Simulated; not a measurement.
# MgH2 (Pbcn): N_H, q = −1, part 2 of 2

Wanted: the geometry of N_H at charge −1 in MgH2 (Pbcn), and the states that it brings. We take a cell of 96 host atoms with 1 H taken out and 1 N put in.

Plane-wave PAW DFT, LDA; relaxation and single points of a defect supercell at fixed charge in a uniform background.

So far. Step 2 (Relaxation, LDA): Among the atoms that came to bonding distance: H33–N68 1.05 Å (from 2.75).

## Step 3: Levels and charges at this geometry

Level of this step: plane-wave PAW DFT, LDA; single point of a charged defect supercell on the structure relaxed with LDA.

This run also reports how far each state near the gap is spread, and the spin density at the nuclei.

qm1_M1.point/input.yaml

```yaml
crystal:
  checkpoint: "../qm1_M1.relax.run"
  host: checkpoint
total_charge: -1
basis:
  ecutwfc: 420
  xc_grid: 2
hamiltonian:
  xc: lda
kpoints:
  mp_grid: { grid: [1, 1, 1], shift: [0.25, 0.25, 0.25] }
magnetization:
  spin_polarized: true
  initial_magnetization: 1
  spin_locking: { lock_magnetization: hard }
scf:
  occupations: { method: fixed }
  max_iter: 100
output:
  forces: true
  eigenvalues: true
  charged_corrections:
    epsilon: [4.33, 4.44, 4.44]
    static_epsilon: [11.73, 11.23, 11.76]
    defect_position: [0.636154, 0.445534, 0.540094]
  eigenstates: { localisation: true }
  populations: true
  efg: {}
  band_densities: [{ bands: [v1, v1] }, { bands: [c1, c1] }]
  write_density: true
  write_potential: true
  volumetric_format: npy
  elf: true
checkpoint:
  write: "../qm1_M1.point.run"
  compress: false
  write_wavefunctions: false
  write_every: 100000
```

Started as:

```sh
> dft run input.yaml --threads 4 --pin off --max-ram 6594MiB --backend cpu --events-out ev --progress --plain --runs-dir out
```

Numbers of over 12 decimals in the logs are rounded to 6 here.

Output:

```text
[...]
crystal.checkpoint: the structure is that of <dir>, a `relax` run, at its step 19: its result, under lda at a charge of -1 e; 96 atoms read, 0 with a starting moment; no density is read with it (checkpoint.read); crystal.structure_sha256 for this input is
[...]
Crystal: 96 atoms, lattice volume = 914.455 Å³
Basis set: ecut = 420 eV, 17855 PW (Γ), exchange–correlation on 120×144×144 points (8 copies of the dense FFT grid, shifted against one another)
Bands: 291, of which v1, the nominal top of the filled ones, is band 195 counted from 1 (194 counted from 0)
Symmetry: 1 space group operations
[...]
k-points: 1
[...]
Starting moments: Σ|m| = 1 μB on 96 of 96 sites
[...]
SCF iter   1: F=—  HF=-62246.370677 eV  |F-HF|=—  |Δ(HF+E_count)|=         —  Δρ=4.09e-2 (↑4.07e-2 ↓4.09e-2)  dr2=5.64e1  dr2_m=2.52e-2  M=1.000 μB ∫|m|=1.006 μB  β_m=0.30  ethr=3.10e-3  ⟨swp⟩=5.0  Hψ=1824  notcnv=0  defer=184
[...]
SCF iter   9: F=-62224.004970 eV  HF=-62224.004970 eV  |F-HF|=4.10e-9  |Δ(HF+E_count)|=   1.11e-7  Δρ=6.40e-7 (↑6.02e-7 ↓6.40e-7)  dr2=1.64e-8  dr2_m=3.61e-10  M=1.000 μB ∫|m|=1.022 μB  ethr=2.57e-11  ⟨swp⟩=21.0  Hψ=5177  notcnv=0
SCF 1 converged in 9 iterations: F = -62224.004970 eV  dr2 = 1.64e-8
[...]
SCF converged after 9 iterations
Stability checked in part: among states of this total moment the steps that led to this state did not find it unstable. No probe was made; neither looks for a lower state of another moment (fixed_total_moment; see scf.lower_state_search)
Magnetization: 1.0000 μB (195.0000 up, 194.0000 down)
Absolute magnetization: 1.0222 μB (∫|ρ↑−ρ↓|, with the PAW one-centre terms)
[...]
Per-site moments (μB) at R_I (Å): [(0.011466, 0.767031), (0.000106556, 0.767724), (0.000235049, 0.771644), [... 93 left out ...]
Free energy (F): -62224.004970 eV
[...]
Internal energy: -62224.004970 eV  (E = F + TS)
E sigma→0 (E₀):  -62224.004970 eV
Fermi energy:    4.995572 (↑ 4.995572, ↓ 2.917934) eV
[...]
--- Forces (eV/Å), atoms counted from 1 ---
  atom   1  Mg    -0.00066851    -0.00154841    -0.00063552
  atom   2  Mg     0.00018832    -0.00069475     0.00006948
  [... 30 atoms left out ...]
  atom  33  H     -0.00129548     0.00006445     0.00000228
  [... 15 atoms left out ...]
  atom  49  Mg     0.00008028    -0.00140752     0.00014777
  [... 5 atoms left out ...]
  atom  55  H      0.00001174     0.00012701     0.00022283
  [... 6 atoms left out ...]
  atom  62  Mg     0.00022338    -0.00105630     0.00040965
  [... 2 atoms left out ...]
  atom  65  H     -0.00015891     0.00047568    -0.00052663
  [... 2 atoms left out ...]
  atom  68  N      0.00109357     0.00140780     0.00002105
  [... 1 atom left out ...]
  atom  70  H     -0.00032004     0.00013916    -0.00034292
  [... 10 atoms left out ...]
  atom  81  H     -0.00085383     0.00000092     0.00024913
  [... 5 atoms left out ...]
  atom  87  Mg     0.00085765    -0.00081013     0.00029801
  [... 8 atoms left out ...]
  atom  96  H     -0.00015214     0.00031190    -0.00043461
  max |Σ_I F_I| component: 1.20e-5 eV/Å
--- PAW observables at the nuclei: V_zz in 10²¹ V/m², potentials from the cell's mean, atoms counted from 1 ---
  [... 64 lines on atoms farther from the defect left out ...]
  atom  33  H  V_zz =    +2.966489   η = 0.1768   by run symmetry: allowed
            electrostatic potential = -36.355853 V   contact ρ = 2.926047 e/Å³   contact ρ_s (e/Å³): all electrons -0.011857, valence -0.011902
  [... 30 lines on atoms farther from the defect left out ...]
  atom  49  Mg V_zz =    -2.343238   η = 0.0746   by run symmetry: allowed
[...]
atom  55  H  V_zz =    -0.484823   η = 0.5618   by run symmetry: allowed
[...]
atom  62  Mg V_zz =    -2.051567   η = 0.2773   by run symmetry: allowed
[...]
atom  65  H  V_zz =    -0.530616   η = 0.8009   by run symmetry: allowed
[...]
atom  68  N  V_zz =    +5.675095   η = 0.2912   by run symmetry: allowed
[...]
atom  70  H  V_zz =    -0.546213   η = 0.6537   by run symmetry: allowed
[...]
atom  81  H  V_zz =    +0.510864   η = 0.8769   by run symmetry: allowed
[...]
atom  87  Mg V_zz =    -2.368349   η = 0.2866   by run symmetry: allowed
[...]
atom  96  H  V_zz =    -0.583540   η = 0.7381   by run symmetry: allowed
[...]
F Makov-Payne    = n/a  (the rows are of the electrons' constant alone; dft place-levels tells what screens the charge)
[...]
--- Band table (eV) ---
[...]
--- Löwdin populations: 96 sites ---
  site symbol       q [e]    m [muB]
     0     Mg      8.6610     0.0771
     1     Mg      8.5858     0.0005
  [... 30 atoms left out ...]
    32      H      0.9060     0.0628
  [... 15 atoms left out ...]
    48     Mg      8.5650     0.0034
  [... 5 atoms left out ...]
    54      H      1.6625     0.0007
  [... 6 atoms left out ...]
    61     Mg      8.5541    -0.0001
  [... 2 atoms left out ...]
    64      H      1.6602     0.0037
  [... 2 atoms left out ...]
    67      N      6.5720     0.1052
  [... 1 atom left out ...]
    69      H      1.6593    -0.0003
  [... 10 atoms left out ...]
    80      H      1.6612     0.0021
  [... 5 atoms left out ...]
    86     Mg      8.5594     0.0003
  [... 8 atoms left out ...]
    95      H      1.6693     0.0018
  spilling = 0.008711 (of n_electrons = 389.000000)
--- Band densities, each state counted as filled ---
  window                                       electrons  max residual (eV)  cut levels
  bands: [v1, v1]                    1.000000 + 1.000000             3.0e-4           0
  bands: [c1, c1]                    1.000000 + 1.000000             3.2e-4           0
```

The job ended after 43 s (4 threads of Arm Neoverse V2, shared host; peak memory 2.6 GiB).

Reading the cycles: dr2 is the Hartree energy of the density residual (eV), the measure of convergence; HF is the Harris–Foulkes estimate of the energy, which meets the free energy F at convergence.

From eigenstates.tsv, first k-point; energies on the run's zero. The participation number counts the atoms that a state is spread over, of 96; bands count from 0.

```tsv
spin	band	energy (eV)	occupation	participation	largest share on	share
down	188	2.103	1.00	51.5	H35	0.06
down	189	2.168	1.00	47.2	H54	0.05
down	190	2.190	1.00	49.4	H58	0.05
down	191	2.295	1.00	47.5	H7	0.06
down	192	2.672	1.00	7.1	N68	0.35
down	193	2.918	1.00	5.4	N68	0.41
down	194	5.591	0.00	17.8	H33	0.14
down	195	6.327	0.00	82.3	H32	0.02
down	196	6.493	0.00	86.9	H10	0.02
down	197	6.655	0.00	87.7	H80	0.02
down	198	6.807	0.00	83.2	H91	0.02
up	189	2.158	1.00	47.2	H82	0.04
up	190	2.180	1.00	49.2	H58	0.05
up	191	2.281	1.00	48.3	H7	0.06
up	192	2.627	1.00	7.6	N68	0.33
up	193	2.872	1.00	5.7	N68	0.40
up	194	4.996	1.00	14.6	H33	0.16
up	195	6.309	0.00	83.9	H32	0.02
up	196	6.469	0.00	87.3	Mg1	0.02
up	197	6.629	0.00	88.2	H80	0.02
up	198	6.793	0.00	84.0	H91	0.02
up	199	6.904	0.00	84.0	Mg37	0.02
```

Under LDA at one point at (¼, ¼, ¼), the highest filled state is spin up, spread over 15 of 96 atoms, and the lowest empty one, 0.60 eV above it, is spin down, spread over 18 of 96 atoms.

Valence electrons by atom (Löwdin), nearest atoms first, with the excess over far atoms of the same element, which can also hold differences between inequivalent host sites (the log counts sites from 0):

```tsv
atom	distance from the centre (Å)	electrons	excess
N68	0.60	6.572	-
H33	1.57	0.906	-0.761
Mg62	1.85	8.554	-0.032
Mg49	1.87	8.565	-0.021
Mg87	1.93	8.559	-0.027
H81	2.48	1.661	-0.005
H65	2.54	1.660	-0.006
H70	2.65	1.659	-0.007
```

The atoms' spheres hold 0.20 of the 1 μB, none over 0.03 μB.

Isotropic hyperfine couplings from the contact spin densities (Fermi contact term with core polarisation, no dipolar part), the largest:

```tsv
atom	isotope	distance from the centre (Å)	contact spin density (e/Å³)	A (MHz)
Mg39	25Mg	3.80	1.32	-53.5
H20	1H	4.39	0.0438	29.0
N68	14N	0.60	0.574	27.5
Mg76	25Mg	2.80	0.664	-27.0
Mg1	25Mg	3.84	0.633	-25.7
H36	1H	5.14	0.0208	13.8
Mg14	25Mg	3.47	0.326	-13.2
H31	1H	4.38	0.0162	10.7
H46	1H	5.04	0.0157	10.4
H7	1H	2.96	0.0132	8.7
```

Spin density in the ac plane at fractional y = 0.447, through the centre, with atoms of Mg and H and N within 0.45 Å of it.

Ten even steps from '0' (-0.06 × 1e-2 e/Å³) to '9' (3.78 × 1e-2 e/Å³), each cell a mean:
```
0000000000000000000000000
0000000000000000000000000
0000000000000000000000000
0000000000000000000000000
0000000000000000000000000
0000000011000000000000000
0000000011000000000001100
0000000000000000000000000
1121000000000000010000000
1333100121000001221000000
2356101343200315642100001
1233013676301756742100000
0110015898410331221100000
0000014898510000000000000
0000011476410000000000000
0000001233210000000000000
0000000011000000000000000
0000000000000000000000000
0000000001000000000000000
0000000011100000000000000
0000000011100000000000000
0000000000000000000000000
0001000000000000000000000
0001000000000000000000000
```
Columns run along a (8.8 Å), rows up along c (9.7 Å). Atoms in or near the plane, at fractional coordinates: Mg at (0.24, 0.37), H at (0.36, 0.21), H at (0.13, 0.04), Mg at (0.25, 0.88), H at (0.36, 0.71), H at (0.13, 0.54), Mg at (0.74, 0.37), H at (0.86, 0.21), H at (0.64, 0.03), Mg at (0.75, 0.87), H at (0.86, 0.71), N at (0.59, 0.52).

ELF in the ac plane at fractional y = 0.447, through the centre, with atoms of Mg and H and N within 0.45 Å of it. It is the smooth field of the valence electrons, not physical close to the nuclei.

Ten even steps from '_' (0.25 × 1e-1) to '@' (9.99 × 1e-1), each cell a mean:
```
__++%%@@**::____......____::%%@@@@++..____......__
__..::::__::::..__....______::==::__::::____....__
________..------__________________::----::________
__________----::__....____________::----::________
____....____....==##**::______..____......==++--__
____......__::##@@@@@@**..______..__..--%%@@@@%%--
__________..++@@@@@@@@##::__________::%%@@@@@@@@**
____....____==%%@@@@@@++..__....____::%%@@@@@@@@==
__::++**==....++%%%%++....::++++--..__==%%@@@@**..
..##@@@@@@**::..::::....--**%%%%##==..__::==--..__
--@@@@@@@@@@==........--**########++::____________
--%%@@@@@@%%==::::..::**####**##%%**::____..______
..++%%%%**::......::::++**####%%##==______....____
__..--::__..::..__....::--==**##--..::::____..____
________..------__________..--::..------..________
____..____----::__....____________------..__..____
____....______..==##**--____________......++**==..
____..::..__::**@@@@@@##::____....____--%%@@@@%%==
..________..==@@@@@@@@%%--____......::##@@@@@@@@**
____....____--%%@@@@@@%%::__________..**@@@@@@@@++
__::++**++::..==%%@@%%==____::====::..::##@@@@##::
..**@@@@@@##::..::--::____::##@@@@%%==....----::__
--%%@@@@@@@@==..________..**@@@@@@@@##::__________
::%%@@@@@@%%--......____..++@@@@@@@@##::......____
```
Columns run along a (8.8 Å), rows up along c (9.7 Å). Atoms in or near the plane, at fractional coordinates: Mg at (0.24, 0.37), H at (0.36, 0.21), H at (0.13, 0.04), Mg at (0.25, 0.88), H at (0.36, 0.71), H at (0.13, 0.54), Mg at (0.74, 0.37), H at (0.86, 0.21), H at (0.64, 0.03), Mg at (0.75, 0.87), H at (0.86, 0.71), N at (0.59, 0.52).

Valence density in the ac plane at fractional y = 0.447, through the centre, with atoms of Mg and H and N within 0.45 Å of it. It is the smooth field of the valence electrons, not physical close to the nuclei.

Values in units of 1e0 e/Å³, 13 rows by 16 columns, each cell a mean:
```
0.1 0.1 0.2 0.6 0.7 0.1 0.1 0.0 0.1 0.1 0.3 0.4 0.5 0.1 0.1 0.1
0.0 0.1 0.2 4.5 6.5 0.3 0.1 0.0 0.0 0.1 0.1 4.3 7.1 0.5 0.1 0.0
0.0 0.1 0.1 0.4 0.6 0.3 0.2 0.1 0.0 0.1 0.1 0.5 0.9 0.3 0.2 0.1
0.1 0.1 0.1 0.1 0.3 1.0 0.7 0.1 0.1 0.1 0.1 0.1 0.2 0.9 0.7 0.2
0.1 0.1 0.1 0.1 0.1 0.3 0.3 0.1 0.1 0.2 0.1 0.1 0.1 0.4 0.3 0.1
0.1 0.5 0.9 0.3 0.1 0.1 0.1 0.2 0.7 1.5 0.8 0.2 0.1 0.1 0.1 0.1
0.1 0.3 0.6 0.3 0.1 0.1 0.1 0.4 1.1 2.1 1.2 0.3 0.1 0.1 0.1 0.1
0.0 0.1 0.2 2.0 2.4 0.2 0.1 0.1 0.2 0.4 0.4 4.5 3.7 0.2 0.1 0.0
0.0 0.1 0.2 2.0 2.5 0.2 0.1 0.0 0.0 0.1 0.2 5.3 4.4 0.2 0.1 0.0
0.1 0.1 0.1 0.1 0.2 0.6 0.5 0.1 0.1 0.1 0.1 0.1 0.2 0.5 0.4 0.1
0.1 0.1 0.1 0.1 0.2 0.7 0.7 0.2 0.1 0.1 0.1 0.1 0.2 0.7 0.7 0.2
0.1 0.3 0.4 0.2 0.1 0.1 0.1 0.1 0.1 0.2 0.3 0.2 0.1 0.1 0.1 0.1
0.1 0.5 1.0 0.3 0.1 0.1 0.1 0.1 0.1 0.5 1.1 0.4 0.1 0.1 0.1 0.1
```
Columns run along a (8.8 Å), rows up along c (9.7 Å). Atoms in or near the plane, at fractional coordinates: Mg at (0.24, 0.37), H at (0.36, 0.21), H at (0.13, 0.04), Mg at (0.25, 0.88), H at (0.36, 0.71), H at (0.13, 0.54), Mg at (0.74, 0.37), H at (0.86, 0.21), H at (0.64, 0.03), Mg at (0.75, 0.87), H at (0.86, 0.71), N at (0.59, 0.52).

From the caveats of place-levels on the LDA run of this state at one point at (¼, ¼, ¼), each cut to its opening words:

- charge −1 (1 μB): how wide its charge is, is not read beside other atoms or cores, and a band state would take no correction
- charge −1 (1 μB): its displacements don't fall off away from the defect: farther atoms stand 0.039 Å off the host's places

## Step 4: Results

- charge: −1
- total moment: 1.00 μB, locked in the input
- energy gained in the first finished relaxation of this state as set up: 2.78 eV, from the randomly displaced start
- largest displacement from the ideal sites: 1.21 Å
- neighbours of N68: H 1.05, Mg 2.01, Mg 2.01, Mg 2.03, Mg 2.26, H 2.62, H 2.64 Å
- move of N68 off its site: 0.60 Å
- highest filled state at the first k-point: spin up, spread over 15 of 96 atoms
- lowest empty state at the first k-point: 0.60 eV above it, spin down, spread over 18 of 96 atoms
- largest contact hyperfine coupling: -53 MHz (25Mg, Mg39)

In words: At charge −1 the cell relaxes by 2.78 eV from its start (a figure that depends in part on that start) in its first finished relaxation; after the last one (LDA) atoms stand up to 1.21 Å from the ideal sites; at the first k-point the highest filled state is spread over 15 of 96 atoms and the lowest empty one lies 0.60 eV above it. place-levels (LDA) holds charge −1 at 1 μB, and puts (0/−1) at 3.24 eV (no change of the lowest state) and (−1/−2) at 2.65 eV (no change of the lowest state) above the valence top, with a gap of 3.32 eV. The energy fell by 2.780 eV from the randomly displaced start; against the sites as typed, H33 ends farthest off, by 1.21 Å, once the mean shift is taken out. N68 ends 0.60 Å from where it was put, so the defect's name tells the start alone. Limits: one k-point off the zone centre stands for the whole zone; the images are only 8.8 Å apart; LDA makes the gap too small and tends to spread out bound carriers.

[Logs are printed without paths, hosts, clocks, repeated set-up lines and the standing remarks that a program may print on its own settings, such as how far it seeks lower states.]

[Hosts, paths, dates, database ids (printed as entryN), source tags and the programs' standing remarks are cut or masked in the printed files.]

[A defect's name tells the site on which it was built; relaxed atoms can leave that site.]

[For some hosts the program warned that the k-mesh of the response run may be too coarse for force constants and the static dielectric constant; such warnings are not shown here.]
